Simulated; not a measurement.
# SiC (F-43m): Sb_C, q = 0, part 2 of 2

One charge state (0) of a substitutional impurity in SiC (F-43m), run in a cell of 54 host atoms with 1 C taken out and 1 Sb put in.

Plane-wave PAW DFT, r2SCAN; relaxation and single points of a defect supercell.

So far: The starting structure; Relaxation, r2SCAN.

### 3. Levels and charges at this geometry

Level of this step: plane-wave PAW DFT, r2SCAN; single point of a neutral defect supercell on the structure relaxed with r2SCAN; PAW set soft_1.

This run also reports how far each state near the gap is spread, and the spin density at the nuclei.

Input file q0_M1.point/input.yaml:

```yaml
crystal:
  checkpoint: "../q0_M1.relax.run"
  host: checkpoint
basis:
  ecutwfc: 500
  xc_grid: 2
hamiltonian:
  xc: r2scan
  pseudopotentials: { kind: paw, paw: { folder: soft_1 } }
kpoints:
  mp_grid: { grid: [2, 2, 2], shift: [0.5, 0.5, 0.5] }
magnetization:
  spin_polarized: true
  initial_magnetization: 1
  spin_locking: { lock_magnetization: hard }
scf:
  occupations: { method: fixed }
  max_iter: 80
output:
  forces: true
  eigenvalues: true
  charged_corrections:
    epsilon: 7.06
    static_epsilon: 10.43
    defect_position: [0.416667, 0.416667, 0.416667]
  eigenstates: { localisation: true }
  populations: true
  efg: {}
checkpoint:
  read: "../q0_M1.relax.run"
  write: "../q0_M1.point.run"
  compress: false
  write_wavefunctions: false
  write_every: 100000
```

Command:

```sh
$ dft run input.yaml --threads 4 --pin off --max-ram 7536MiB --backend cpu --events-out ev --progress --plain --runs-dir out
```

Numbers of over 12 decimals in the logs are rounded to 6 here.

The program printed:

```text
[...]
crystal.checkpoint: the structure is that of <dir>, a `relax` run, at its step 6: its result, under r2scan at a charge of 0 e; 54 atoms read, 0 with a starting moment; crystal.structure_sha256 for this input is
Sb: output.efg is read without spin–orbit coupling, which moves field gradients at and beside such atoms by some per cent and up to a factor of two; PAW files take it under magnetization.noncollinear and magnetization.spin_orbit
[...]
Crystal: 54 atoms, lattice volume = 558.142 Å³
Basis set: ecut = 500 eV, 14163 PW (Γ), exchange–correlation on 144×144×144 points (8 copies of the dense FFT grid, shifted against one another)
Bands: 168, of which v1, the nominal top of the filled ones, is band 114 counted from 1 (113 counted from 0)
Symmetry: 1 space group operations
[...]
k-points: 4 of 8 (time reversal used)
[...]
Stability of the state it starts from, as read at its close in the collinear treatment: not read, because the mixer in use, unlike msr1, does not test its closes by its own steps (another_mixer); its run was given moments
Starting moments: Σ|m| = 1 μB on 54 of 54 sites; this step starts from the density that it was given
[...]
SCF iter   1: F=—  HF=-30304.826200 eV  |F-HF|=—  |Δ(HF+E_count)|=         —  Δρ=4.82e-7 (↑4.82e-7 ↓4.67e-7)  dr2=4.19e-9  dr2_τ=1.37e-11  dr2_m=4.40e-12  M=1.000 μB ∫|m|=1.063 μB  β_m=1.20  ethr=5.84e-12  ⟨swp⟩=3.5  Hψ=3170  notcnv=0
[...]
SCF iter   2: F=-30304.826200 eV  HF=-30304.826200 eV  |F-HF|=1.32e-9  |Δ(HF+E_count)|=   1.11e-9  Δρ=3.72e-7 (↑3.72e-7 ↓3.63e-7)  dr2=2.55e-9  dr2_τ=7.78e-12  dr2_m=7.24e-13  M=1.000 μB ∫|m|=1.063 μB  ethr=1.85e-12  ⟨swp⟩=2.0  Hψ=1901  notcnv=0
SCF 1 converged in 2 iterations: F = -30304.826200 eV  dr2 = 2.55e-9
[...]
this state was not tested for a lower state beside it, because the mixer in use, unlike msr1, does not test its closes by its own steps (another_mixer; see scf.mixing.algorithm and scf.lower_state_search)
SCF converged after 2 iterations
Magnetization: 1.0000 μB (114.0000 up, 113.0000 down)
Absolute magnetization: 1.0645 μB (∫|ρ↑−ρ↓|, with the PAW one-centre terms)
[...]
Per-site moments (μB) at R_I (Å): [(0.00347073, 0.777875), (0.00535961, 0.778627), (0.00410196, 0.758726), [... 51 left out ...]
Free energy (F): -30304.826200 eV
[...]
Internal energy: -30304.826200 eV  (E = F + TS)
E sigma→0 (E₀):  -30304.826200 eV
Fermi energy:    12.023771 (↑ 12.089181, ↓ 10.483725) eV
[...]
--- Forces (eV/Å), atoms counted from 1 ---
  atom   1  Si    -0.00496817    -0.00430214    -0.00690171
  atom   2  C     -0.00153686    -0.00289206    -0.00423661
  [... 7 atoms left out ...]
  atom  10  C      0.00282323     0.00071532     0.00096451
  [... 1 atom left out ...]
  atom  12  C     -0.00111681     0.00227255    -0.00119302
  [... 3 atoms left out ...]
  atom  16  C     -0.00379037    -0.00086077    -0.00077189
  [... 10 atoms left out ...]
  atom  27  Si    -0.00253246    -0.00609580    -0.00630481
  atom  28  Sb     0.00385718     0.00483614     0.00152213
  atom  29  Si    -0.00610431    -0.00306415     0.01629128
  [... 2 atoms left out ...]
  atom  32  C      0.00336628    -0.00320718     0.00042893
  atom  33  Si     0.00763879     0.01518955    -0.00310661
  atom  34  C     -0.00271451    -0.00605302    -0.00431637
  [... 10 atoms left out ...]
  atom  45  Si     0.00731059    -0.00780288    -0.00359646
  [... 9 atoms left out ...]
  max |Σ_I F_I| component: 3.42e-3 eV/Å
--- PAW observables at the nuclei: V_zz in 10²¹ V/m², potentials from the cell's mean, atoms counted from 1 ---
  [... 18 lines on atoms farther from the defect left out ...]
  atom  10  C  V_zz =    -1.047028   η = 0.8366   by run symmetry: allowed
            electrostatic potential = -419.298617 V   contact ρ = 865.642275 e/Å³   contact ρ_s (e/Å³): all electrons +0.168096, valence +0.158399
  [... 2 lines on atoms farther from the defect left out ...]
  atom  12  C  V_zz =    -1.127876   η = 0.7147   by run symmetry: allowed
[...]
atom  16  C  V_zz =    -1.127573   η = 0.7125   by run symmetry: allowed
[...]
atom  27  Si V_zz =    +1.226995   η = 0.0055   by run symmetry: allowed
[...]
atom  28  Sb V_zz =    +0.299883   η = 0.0273   by run symmetry: allowed
[...]
atom  29  Si V_zz =    +1.139429   η = 0.0177   by run symmetry: allowed
[...]
atom  32  C  V_zz =    -1.126332   η = 0.7125   by run symmetry: allowed
[...]
atom  33  Si V_zz =    +1.136845   η = 0.0305   by run symmetry: allowed
[...]
atom  34  C  V_zz =    -1.026871   η = 0.8320   by run symmetry: allowed
[...]
atom  45  Si V_zz =    +1.139700   η = 0.0105   by run symmetry: allowed
[...]
--- Band table (eV; the first three rows and the last of 8) ---
[...]
[... further k-points left out ...]
--- Löwdin populations: 54 sites ---
  site symbol       q [e]    m [muB]
     0     Si      2.9542     0.0183
     1      C      4.9811     0.0118
  [... 7 atoms left out ...]
     9      C      4.9812     0.0098
  [... 1 atom left out ...]
    11      C      4.9799     0.0036
  [... 3 atoms left out ...]
    15      C      4.9798     0.0036
  [... 10 atoms left out ...]
    26     Si      3.1993     0.0591
    27     Sb     14.6267     0.0155
    28     Si      3.1961     0.0392
  [... 2 atoms left out ...]
    31      C      4.9799     0.0036
    32     Si      3.1962     0.0390
    33      C      4.9811     0.0089
  [... 10 atoms left out ...]
    44     Si      3.1960     0.0391
  [... 9 atoms left out ...]
  spilling = 0.010559 (of n_electrons = 227.000000)
```

It took 55 s on 4 threads of Intel Xeon Platinum 8259CL at 2.50GHz (Skylake/Cascade Lake), shared host; peak memory 2.9 GiB; 3.4 min of CPU time.

From eigenstates.tsv, first k-point; energies on the run's zero. The participation number counts the atoms that a state is spread over, of 54; bands count from 0.

| spin | band | energy (eV) | occupation | participation | largest share on | share |
| --- | --- | --- | --- | --- | --- | --- |
| down | 107 | 9.082 | 1.00 | 36.7 | C42 | 0.05 |
| down | 108 | 9.499 | 1.00 | 30.4 | C6 | 0.05 |
| down | 109 | 9.499 | 1.00 | 30.4 | C14 | 0.05 |
| down | 110 | 9.932 | 1.00 | 11.4 | Sb28 | 0.21 |
| down | 111 | 10.483 | 1.00 | 11.9 | Sb28 | 0.19 |
| down | 112 | 10.484 | 1.00 | 11.9 | Sb28 | 0.19 |
| down | 113 | 12.362 | 0.00 | 42.4 | Si27 | 0.07 |
| down | 114 | 12.602 | 0.00 | 45.3 | Si29 | 0.05 |
| down | 115 | 12.602 | 0.00 | 45.3 | Si3 | 0.05 |
| down | 116 | 13.336 | 0.00 | 46.5 | Si27 | 0.04 |
| down | 117 | 13.435 | 0.00 | 46.5 | Si33 | 0.04 |
| up | 108 | 9.489 | 1.00 | 30.4 | C6 | 0.05 |
| up | 109 | 9.489 | 1.00 | 30.4 | C14 | 0.05 |
| up | 110 | 9.904 | 1.00 | 11.6 | Sb28 | 0.20 |
| up | 111 | 10.469 | 1.00 | 12.1 | Sb28 | 0.19 |
| up | 112 | 10.469 | 1.00 | 12.0 | Sb28 | 0.19 |
| up | 113 | 12.089 | 1.00 | 38.0 | Si27 | 0.08 |
| up | 114 | 12.467 | 0.00 | 42.9 | Si29 | 0.06 |
| up | 115 | 12.468 | 0.00 | 43.0 | Si3 | 0.05 |
| up | 116 | 13.162 | 0.00 | 42.8 | Si27 | 0.06 |
| up | 117 | 13.351 | 0.00 | 45.9 | Si33 | 0.04 |
| up | 118 | 13.351 | 0.00 | 45.9 | Si45 | 0.04 |

Löwdin populations of the atoms near the centre, and their excess over far atoms of the same element, which can also hold differences between inequivalent host sites (the log counts sites from 0):

| atom | distance from the centre (Å) | electrons | excess |
| --- | --- | --- | --- |
| Sb28 | 0.02 | 14.627 | - |
| Si33 | 2.27 | 3.196 | 0.246 |
| Si29 | 2.28 | 3.196 | 0.246 |
| Si45 | 2.28 | 3.196 | 0.246 |
| Si27 | 2.30 | 3.199 | 0.249 |
| C16 | 3.14 | 4.980 | 0.005 |
| C32 | 3.14 | 4.980 | 0.005 |
| C34 | 3.14 | 4.981 | 0.006 |

The atoms' spheres hold 0.19 of the 1 μB, none over 0.02 μB.

Contact couplings A = (2/3) μ0 ge μB gN μN ρs / (2S h), for each element's most abundant magnetic isotope:

| atom | isotope | distance from the centre (Å) | contact spin density (e/Å³) | A (MHz) |
| --- | --- | --- | --- | --- |
| Sb28 | 121Sb | 0.02 | 3.52 | 561.4 |
| Si27 | 29Si | 2.30 | 0.239 | -31.5 |
| C26 | 13C | 3.14 | 0.168 | 28.0 |
| C10 | 13C | 3.14 | 0.168 | 28.0 |
| C22 | 13C | 3.15 | 0.168 | 28.0 |
| C2 | 13C | 5.33 | 0.164 | 27.3 |
| C30 | 13C | 3.14 | 0.162 | 27.0 |
| C34 | 13C | 3.14 | 0.162 | 27.0 |
| C46 | 13C | 3.14 | 0.162 | 27.0 |
| C6 | 13C | 4.36 | 0.148 | 24.6 |

### 4. One more run at this charge

The first relaxation is repeated from another random start, with a change in its input.

Input file q0_M1.try0/input.yaml:

```yaml
crystal:
  lattice:
    - [0.0, 2.17829624, 2.17829624]
    - [2.17829624, 0.0, 2.17829624]
    - [2.17829624, 2.17829624, 0.0]
  atoms:
    - { symbol: Si, position: [0.0, 0.0, 0.0] }
    - { symbol: C, position: [0.25, 0.25, 0.25] }
  supercell: [3, 3, 3]
  defects: [{ substitution: { at: 27, symbol: Sb } }]
basis:
  ecutwfc: 500
  xc_grid: 2
hamiltonian:
  xc: r2scan
  pseudopotentials: { kind: paw, paw: { folder: soft_1 } }
kpoints:
  mp_grid: { grid: [2, 2, 2], shift: [0.5, 0.5, 0.5] }
magnetization:
  spin_polarized: true
  initial_magnetization: 1
  spin_locking: { lock_magnetization: hard }
scf:
  occupations: { method: fermi_dirac, width: 0.2 }
  max_iter: 80
output:
  forces: true
  charged_corrections:
    epsilon: 7.06
    static_epsilon: 10.43
    defect_position: [0.416667, 0.416667, 0.416667]
relax:
  f_tol: 0.02
  max_steps: 40
  random_displacement: { amplitude: 0.05, seed: 3003 }
```

The program printed:

```text
[...]
band count auto-derived: 174 (N_el = 227.0; filled up to band 114; 168 by the electrons, moments and atoms)
[...]
Crystal: 54 atoms, lattice volume = 558.142 Å³
Basis set: ecut = 500 eV, 14163 PW (Γ), exchange–correlation on 144×144×144 points (8 copies of the dense FFT grid, shifted against one another)
Bands: 174, of which v1, the nominal top of the filled ones, is band 114 counted from 1 (113 counted from 0)
Symmetry: 1 space group operations
k-points: 4 of 8 (time reversal used)
[...]
Starting moments: Σ|m| = 1 μB on 54 of 54 sites
[...]
SCF iter   1: F=—  HF=-30323.663366 eV  |F-HF|=—  |Δ(HF+E_count)|=         —  Δρ=7.19e-2 (↑7.08e-2 ↓7.19e-2)  dr2=1.42e2  dr2_τ=3.70e0  dr2_m=5.13e-3  M=1.000 μB ∫|m|=1.000 μB  β_m=1.20  ethr=3.10e-3  ⟨swp⟩=8.2  Hψ=7622  notcnv=0  defer=6
[...]
spin=Collinear: Kerker preconditioning applied to the charge; magnetization (m = ρ↑ − ρ↓) channel mixes plain (no charge-response kernel on spin).
SCF iter   2: F=—  HF=-30300.257369 eV  |F-HF|=—  |Δ(HF+E_count)|=    2.34e1  Δρ=4.64e-2 (↑4.63e-2 ↓4.64e-2)  dr2=5.91e1  dr2_τ=1.61e-1  dr2_m=9.58e-5  M=1.000 μB ∫|m|=1.016 μB  β_m=1.20  ethr=3.10e-3  ⟨swp⟩=3.0  Hψ=3075  notcnv=0  defer=162  κ⁻¹=1.0e0(r=1)
[...]
SCF iter  13: F=-30288.595001 eV  HF=-30288.595001 eV  |F-HF|=2.89e-7  |Δ(HF+E_count)|=   3.49e-6  Δρ=1.40e-5 (↑1.40e-5 ↓1.36e-5)  dr2=2.92e-6  dr2_τ=2.16e-8  dr2_m=1.02e-8  M=1.000 μB ∫|m|=1.035 μB  ethr=3.70e-9  ⟨swp⟩=3.5  Hψ=3249  notcnv=0
[...]
[... 3 atoms left out ...]
  atom  16  C      0.01044446    -0.00500060     0.00539758
  [... 10 atoms left out ...]
  atom  27  Si    -0.00941918    -0.00734596    -0.00508755
  atom  28  Sb     0.00540447     0.00432580    -0.00728575
  atom  29  Si    -0.00078826    -0.00088677     0.00138546
  atom  30  C      0.00537185     0.00409056     0.00315832
  [... 2 atoms left out ...]
  atom  33  Si     0.00224076    -0.00461559     0.00672878
  atom  34  C      0.00376981     0.00148856     0.00702419
  [... 10 atoms left out ...]
  atom  45  Si    -0.00143553     0.00203723     0.00920683
  atom  46  C      0.00289565     0.00534966     0.00309028
  [... 8 atoms left out ...]
  max |Σ_I F_I| component: 2.85e-3 eV/Å
--- Band table (eV; the first three rows and the last of 8) ---
[...]
[... further k-points left out ...]
--- Relaxed structure (6 steps of the walk, 6 accepted, 0 SCFs on fresh bases) ---
  F+E_penalty+E_count = -30304.90734262 eV   max|allowed force component| = 1.441e-2 eV/Å
  atoms:
    - { symbol: Si, position: [0.000201, 0.000622, -0.000724] }
    - { symbol: C, position: [0.083525, 0.083943, 0.082593] }
    [... 9 atoms left out ...]
    - { symbol: C, position: [0.076076, 0.418187, 0.755091] }
    [... 3 atoms left out ...]
    - { symbol: C, position: [0.076055, 0.756439, 0.416848] }
    [... 10 atoms left out ...]
    - { symbol: Si, position: [0.315957, 0.316397, 0.315077] }
    - { symbol: Sb, position: [0.416825, 0.417254, 0.415809] }
    - { symbol: Si, position: [0.316133, 0.316555, 0.718244] }
    - { symbol: C, position: [0.417781, 0.418197, 0.755053] }
    [... 2 atoms left out ...]
    - { symbol: Si, position: [0.316107, 0.719627, 0.315204] }
    - { symbol: C, position: [0.417765, 0.756411, 0.416860] }
    [... 10 atoms left out ...]
    - { symbol: Si, position: [0.719195, 0.316523, 0.315206] }
    - { symbol: C, position: [0.755978, 0.418203, 0.416850] }
    [... 8 atoms left out ...]
[key lines of the parts left out:]
SCF converged after 2 iterations
Magnetization: 1.0000 μB (114.0000 up, 113.0000 down)
Free energy (F): -30304.907343 eV
Fermi energy:    12.049946 (↑ 12.242875, ↓ 11.232911) eV
```

The job ended after 7.4 min (4 threads; peak memory 3.1 GiB).

The run converged with other settings, drawn as a test and not checked for convergence; the results below rest on the first set.

What was changed: wide smearing.

Its energy stands 0.081 eV below that of the sound run, in free energy, which holds the smearing's entropy term.

From the caveats of place-levels on the r2SCAN run of this state at a 2×2×2 shifted mesh, each cut to its opening words:

- charge 0 (1 μB): a band-filling correction moves a carrier to the host's band edge, which changes its energy by -0.032 eV
- charge 0 (1 μB): its alignment with the host at atomic sites is doubtful: the mean over the far sites moves by +0.1003 eV from their farther parts to their nearer, more than [...]
- charge 0 (1 μB): flagged: stability check not made

### 5. What came out

```
charge                                                                 : 0
total moment                                                           : 1.00 μB, locked in the input
energy gained in the first finished relaxation of this state as set up : 17.33 eV, from the randomly displaced start
largest displacement from the ideal sites                              : 0.41 Å
neighbours of Sb28                                                     : Si 2.28, Si 2.28, Si 2.28, Si 2.29, C 3.13, C 3.13, C 3.13, C 3.14, C 3.14, C 3.14, C 3.14, C 3.14, C 3.14, C 3.16 Å
move of Sb28 off its site                                              : 0.02 Å
states at the filling edge                                             : highest filled above lowest empty
```

In words: At charge 0 the cell relaxes by 17.33 eV from its start (a figure that depends in part on that start) in its first finished relaxation; after the last one (r2SCAN) atoms stand up to 0.41 Å from the ideal sites. place-levels (r2SCAN) holds charge 0 at 1 μB, and puts (+1/0) at 1.80 eV (with band filling) (no change of the lowest state) and (0/−1) at 1.77 eV (with band filling) (no change of the lowest state) above the valence top, with a gap of 1.71 eV. The energy fell by 17.334 eV from the randomly displaced start; against the sites as typed, Si27 ends farthest off, by 0.41 Å, once the mean shift is taken out. Under r2SCAN at a 2×2×2 shifted mesh, the highest filled level lies above the lowest empty one, over k-points or spin channels, which fixed occupations don't describe. Under r2SCAN at a 2×2×2 shifted mesh, the place-levels run that reads this state adds a band-filling term of -0.03 eV, which it does where it finds carriers beyond a band edge of the host. Under r2SCAN the spin or a carrier reads as spread out; as far as it is, those hyperfine couplings shrink as the cell grows and aren't those of a centre alone. What this leaves open: r2SCAN makes the gap too small and tends to spread out bound carriers; spin–orbit coupling, which can matter with heavy atoms, is left out.

[Logs are printed without paths, hosts, clocks, repeated set-up lines and the standing remarks that a program may print on its own settings, such as how far it seeks lower states.]

[Hosts, paths, dates, database ids (printed as entryN), source tags and the programs' standing remarks are cut or masked in the printed files.]

[A defect's name tells the site on which it was built; relaxed atoms can leave that site.]

[For some hosts the program warned that the k-mesh of the response run may be too coarse for force constants and the static dielectric constant; such warnings are not shown here.]
